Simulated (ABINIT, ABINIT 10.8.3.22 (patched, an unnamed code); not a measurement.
# Quasiparticle gap of BaO (Fm-3m) in ABINIT

Aim: the G0W0 gap of BaO (Fm-3m) on LDA, step by step.

Method: LDA and many-body steps on it, plane waves, in ABINIT 10.8.3.22 (patched build).

The database entry behind the starting cell differs from later determinations by our own check (about 0.7 % short), so it need not match the best structure at ambient conditions.

**1. Starting point**

The structure is cubic, space group Fm-3m (No. 225). Conventional cell: a = 5.500 Å, b = 5.500 Å, c = 5.500 Å, α = 90.00°, β = 90.00°, γ = 90.00°. Nearest to Ba lie 6 O at 2.75 Å. O has 6 Ba at 2.75 Å nearest. Farther neighbours and most contacts between anions are not listed.

The cell and positions come from the Crystallography Open Database and are kept as given unless a step says otherwise. Spin-orbit coupling is left out unless a step names it.

**2. Ground state**

This step: ABINIT 10.8.3.22 (patched build); DFT, LDA, plane waves, norm-conserving pseudopotentials.

The ground-state density comes first.

run.abi

```
acell 3*1.0 Angstrom
rprim 
  -0.000000000000 2.750000000000 2.750000000000
  2.750000000000 -0.000000000000 2.750000000000
  2.750000000000 2.750000000000 -0.000000000000
ntypat 2
znucl 56 8
natom 2
typat 1 2
xred 
  0.000000000000 0.000000000000 0.000000000000
  0.500000000000 0.500000000000 0.500000000000
pp_dirpath "pseudos"
pseudos "Ba.upf, O.upf"
ecut 36
ngkpt 6 6 6
nshiftk 1
shiftk 0 0 0
kptopt 1
chksymbreak 0
nband 13
occopt 1
tolvrs 1e-10
nstep 60
prtwf 0
optforces 0
optstress 0
indata_prefix "in"
outdata_prefix "out"
tmpdata_prefix "tmp"
```

Started as:

```sh
$ abinit run.abi > log
```

Numbers of over 12 decimals in the logs are rounded to 6 here.

The program printed:

```text
.Version 10.8.3.22 of ABINIT. v10.8.2 released Aug 2026.

 Symmetries : space group Fm -3 m (#225); Bravais cF (face-center cubic)
================================================================================
 Values of the parameters that define the memory need of the present run
     intxc =       0    ionmov =       0      iscf =       7    lmnmax =       6
     lnmax =       6     mgfft =      40  mpssoang =       3    mqgrid =    3001
     natom =       2  nloc_mem =       1    nspden =       1   nspinor =       1
    nsppol =       1      nsym =      48    n1xccc =    2501    ntypat =       2
    occopt =       1   xclevel =       1
-    mband =          13        mffmem =           1         mkmem =          16
       mpw =        2909          nfft =       64000          nkpt =          16
================================================================================
  Rough estimation (10% accuracy) of disk space for files :
================================================================================

--------------------------------------------------------------------------------
------------- Echo of variables that govern the present computation ------------
--------------------------------------------------------------------------------
 -outvars: echo values of preprocessed input variables --------
            acell      1.8897261259E+00  1.8897261259E+00  1.8897261259E+00 Bohr

      chksymbreak           0
             ecut      3.60000000E+01 Hartree
-          fftalg         112

              ixc       -1012
              kpt      0.00000000E+00  0.00000000E+00  0.00000000E+00
                       1.66666667E-01  0.00000000E+00  0.00000000E+00
                       3.33333333E-01  0.00000000E+00  0.00000000E+00
                       5.00000000E-01  0.00000000E+00  0.00000000E+00
                       1.66666667E-01  1.66666667E-01  0.00000000E+00
                       3.33333333E-01  1.66666667E-01  0.00000000E+00
                       5.00000000E-01  1.66666667E-01  0.00000000E+00
                      -3.33333333E-01  1.66666667E-01  0.00000000E+00
                      -1.66666667E-01  1.66666667E-01  0.00000000E+00
   [... 5 further rows ...]
                      -3.33333333E-01  3.33333333E-01  1.66666667E-01
                      -3.33333333E-01  5.00000000E-01  1.66666667E-01
         kptrlatt        6    0    0      0    6    0      0    0    6
          kptrlen      4.40958592E+01
P           mkmem          16
            natom           2
            nband          13
            ngfft          40      40      40
             nkpt          16
            nstep          60
             nsym          48
           ntypat           2
              occ      2.000000  2.000000  2.000000  2.000000  2.000000  2.000000
                       2.000000  2.000000  0.000000  0.000000  0.000000  0.000000
                       0.000000
        optforces           0
        optstress           0
            prtwf           0
            rprim     -0.0000000000E+00  2.7500000000E+00  2.7500000000E+00
[...]
spgroup         225

           tolvrs      1.00000000E-10

             xred      0.0000000000E+00  0.0000000000E+00  0.0000000000E+00
[...]
znucl       56.00000    8.00000

================================================================================

 chkinp: Checking input parameters for consistency.

================================================================================
== DATASET  1 ==================================================================
-   mpi_nproc: 1, omp_nthreads: -1 (-1 if OMP is not activated)

--- !DatasetInfo
iteration_state: {dtset: 1, }
dimensions: {natom: 2, nkpt: 16, mband: 13, nsppol: 1, nspinor: 1, nspden: 1, mpw: 2909, }
cutoff_energies: {ecut:  36.0, pawecutdg:  -1.0, }
electrons: {nelect:   1.60000000E+01, charge:   0.00000000E+00, occopt:   1.00000000E+00, tsmear:   1.00000000E-02, }

 Real(R)+Recip(G) space primitive vectors, cartesian coordinates (Bohr,Bohr^-1):
 R(1)=  0.0000000  5.1967468  5.1967468  G(1)= -0.0962140  0.0962140  0.0962140
 R(2)=  5.1967468  0.0000000  5.1967468  G(2)=  0.0962140 -0.0962140  0.0962140
 R(3)=  5.1967468  5.1967468  0.0000000  G(3)=  0.0962140  0.0962140 -0.0962140
 Unit cell volume ucvol=  2.8068854E+02 bohr^3
 Angles (23,13,12)=  6.00000000E+01  6.00000000E+01  6.00000000E+01 degrees

 getcut: wavevector=  0.0000  0.0000  0.0000  ngfft=  40  40  40
         ecut(hartree)=     36.000   => boxcut(ratio)=   2.01510

--- Pseudopotential description ------------------------------------------------
- Ba Generated using ONCVPSP code by D. R. Hamann
- 56.00000  10.00000  180309                  znucl, zion, pspdat
12 -1012 2 -1 1912                            pspcod,pspxc,lmax,lloc,mmax
     nproj     2     2     2
  pspatm : epsatm=   25.95172157
         --- l  ekb(1:nproj) -->
[...]
pspatm: atomic psp has been read  and splines computed

- O Generated using ONCVPSP code by D. R. Hamann
-  8.00000   6.00000  201201                  znucl, zion, pspdat
12 -1012 2 -1 926                             pspcod,pspxc,lmax,lloc,mmax
     nproj     2     2     1
  pspatm : epsatm=    6.27558587
         --- l  ekb(1:nproj) -->
[...]
1   -4.798959   -1.172522
             2   -1.033686
 pspatm: atomic psp has been read  and splines computed

   5.15636919E+02                                ecore*ucvol(ha*bohr**3)
--------------------------------------------------------------------------------

_setup2: Arith. and geom. avg. npw (full set) are    2900.005    2899.988

================================================================================

--- !BeginCycle
iteration_state: {dtset: 1, }
solver: {iscf: 7, nstep: 60, nline: 4, wfoptalg: 0, }
tolerances: {tolvrs: 1.00E-10, }

     iter   Etot(hartree)      deltaE(h)  residm     vres2
 ETOT  1  -44.552317118835    -4.455E+01 6.892E-02 1.083E+03
 ETOT  2  -43.871688508276     6.806E-01 6.182E-03 3.543E+03
 ETOT  3  -44.750051378876    -8.784E-01 1.753E-02 1.521E+02
 ETOT  4  -44.785994814299    -3.594E-02 3.965E-03 3.769E+00
 ETOT  5  -44.787074140366    -1.079E-03 2.748E-03 6.982E-02
 ETOT  6  -44.787072792816     1.348E-06 2.815E-03 7.621E-02
 ETOT  7  -44.787084689086    -1.190E-05 3.617E-04 5.049E-04
 ETOT  8  -44.787084863859    -1.748E-07 2.068E-04 1.613E-05
 ETOT  9  -44.787084870836    -6.977E-09 6.226E-05 8.412E-07
 ETOT 10  -44.787084870997    -1.615E-10 7.589E-05 1.443E-09
 ETOT 11  -44.787084870997     2.842E-14 2.489E-05 3.318E-11

 At SCF step   11       vres2   =  3.32E-11 < tolvrs=  1.00E-10 =>converged.

--- !ResultsGS
iteration_state: {dtset: 1, }
comment   : Summary of ground state results
lattice_vectors:
- [ -0.0000000,   5.1967468,   5.1967468, ]
- [  5.1967468,  -0.0000000,   5.1967468, ]
- [  5.1967468,   5.1967468,  -0.0000000, ]
lattice_lengths: [   7.34931,    7.34931,    7.34931, ]
lattice_angles: [ 60.000,  60.000,  60.000, ] # degrees, (23, 13, 12)
lattice_volume:   2.8068854E+02
convergence: {deltae:  2.842E-14, res2:  3.318E-11, residm:  2.489E-05, diffor:  0.000E+00, }
etotal    :  -4.47870849E+01
entropy   :   0.00000000E+00
fermie    :   2.00147958E-01
cartesian_stress_tensor: null
pressure_GPa: null
xred      :
- [  0.0000E+00,   0.0000E+00,   0.0000E+00, Ba]
- [  5.0000E-01,   5.0000E-01,   5.0000E-01,  O]
cartesian_forces: null
force_length_stats: {min: null, max: null, mean: null, }

 Integrated electronic density in atomic spheres:
 ------------------------------------------------
 Atom  Sphere_radius  Integrated_density
    1        2.00000          5.29230545
    2        2.00000          6.04689360
================================================================================

 ----iterations are completed or convergence reached----

 Mean square residual over all n,k,spin=   13.592E-08; max=  24.892E-06
 reduced coordinates (array xred) for    2 atoms
       0.000000000000      0.000000000000      0.000000000000
       0.500000000000      0.500000000000      0.500000000000
 rms dE/dt=  0.0000E+00; max dE/dt=  0.0000E+00; dE/dt below (all hartree)
    1       0.000000000000      0.000000000000      0.000000000000
    2       0.000000000000      0.000000000000      0.000000000000

 cartesian coordinates (angstrom) at end:
    1      0.000000     0.000000     0.000000
    2      2.750000     2.750000     2.750000
 length scales=  1.889726125908  1.889726125908  1.889726125908 bohr
              =  1.000000000000  1.000000000000  1.000000000000 angstroms
 prteigrs : about to open file out_EIG
 Fermi (or HOMO) energy (hartree) =   0.20015   Average Vxc (hartree)=  -0.38291
 Eigenvalues (hartree) for nkpt=  16  k points:
 kpt#   1, nband= 13, wtk=  0.00463, kpt=  0.0000  0.0000  0.0000 (reduced coord)
  -0.74914   -0.34096   -0.17546   -0.17546   -0.17546    0.18349    0.18349    0.18349
   0.32599    0.37068    0.37068    0.37068    0.45780
 prteigrs : prtvol=0 or 1, do not print more k-points.

--- !EnergyTerms
iteration_state     : {dtset: 1, }
comment             : Components of total free energy in Hartree
kinetic             :  1.75390228265092E+01
hartree             :  7.07563962521151E+00
xc                  : -1.08359486468417E+01
Ewald energy        : -3.62875665574323E+01
psp_core            :  1.83704301511493E+00
local_psp           : -2.50300405908416E+01
non_local_psp       :  9.14765457282555E-01
total_energy        : -4.47870848709973E+01
total_energy_eV     : -1.21871866525624E+03
band_energy         : -2.36862249590954E+00

== END DATASET(S) ==============================================================
================================================================================

 -outvars: echo values of variables after computation  --------
           etotal     -4.4787084871E+01
            nband          13
             nkpt          16
          spgroup         225
 [... the other variables as echoed above ...]

 Calculation completed.
```

Wall time 19 s (1 MPI rank of Arm Neoverse V1, shared host); peak memory 0.07 GiB.

Numbers from this step:

```yaml
total_energy: -1218.7187 eV
gap: 1.801 eV
k_of_the_valence_top: 0.5, 0.5, 0
k_of_the_conduction_bottom: 0.5, 0.5, 0
least_direct_gap: 1.801 eV
```

The gap is direct, at (0.500, 0.500, 0.000).

(Part 1 of 3 ends here.)

[Paths, hosts, dates, memory and timing lines, banners, echoed tables and standing remarks are left out of the program output.]

[Logs are printed without paths, hosts, clocks, repeated set-up lines and the standing remarks that a program may print on its own settings, such as how far it seeks lower states.]

[Runs of the session that timed out or met a known fault of the program may be left out.]

[Hosts, paths, dates, database ids (printed as entryN), source tags and the programs' standing remarks are cut or masked in the printed files.]

[G0W0 gaps are taken among the corrected bands and points alone; a level outside them can change the order at an edge.]

[Where the unnamed code stands beside ABINIT at settings called matched, ABINIT's density can come from a denser mesh and the files from another edition; pairs whose starting gaps differed by over 0.03 eV were left out, so agreement reads better than it is.]
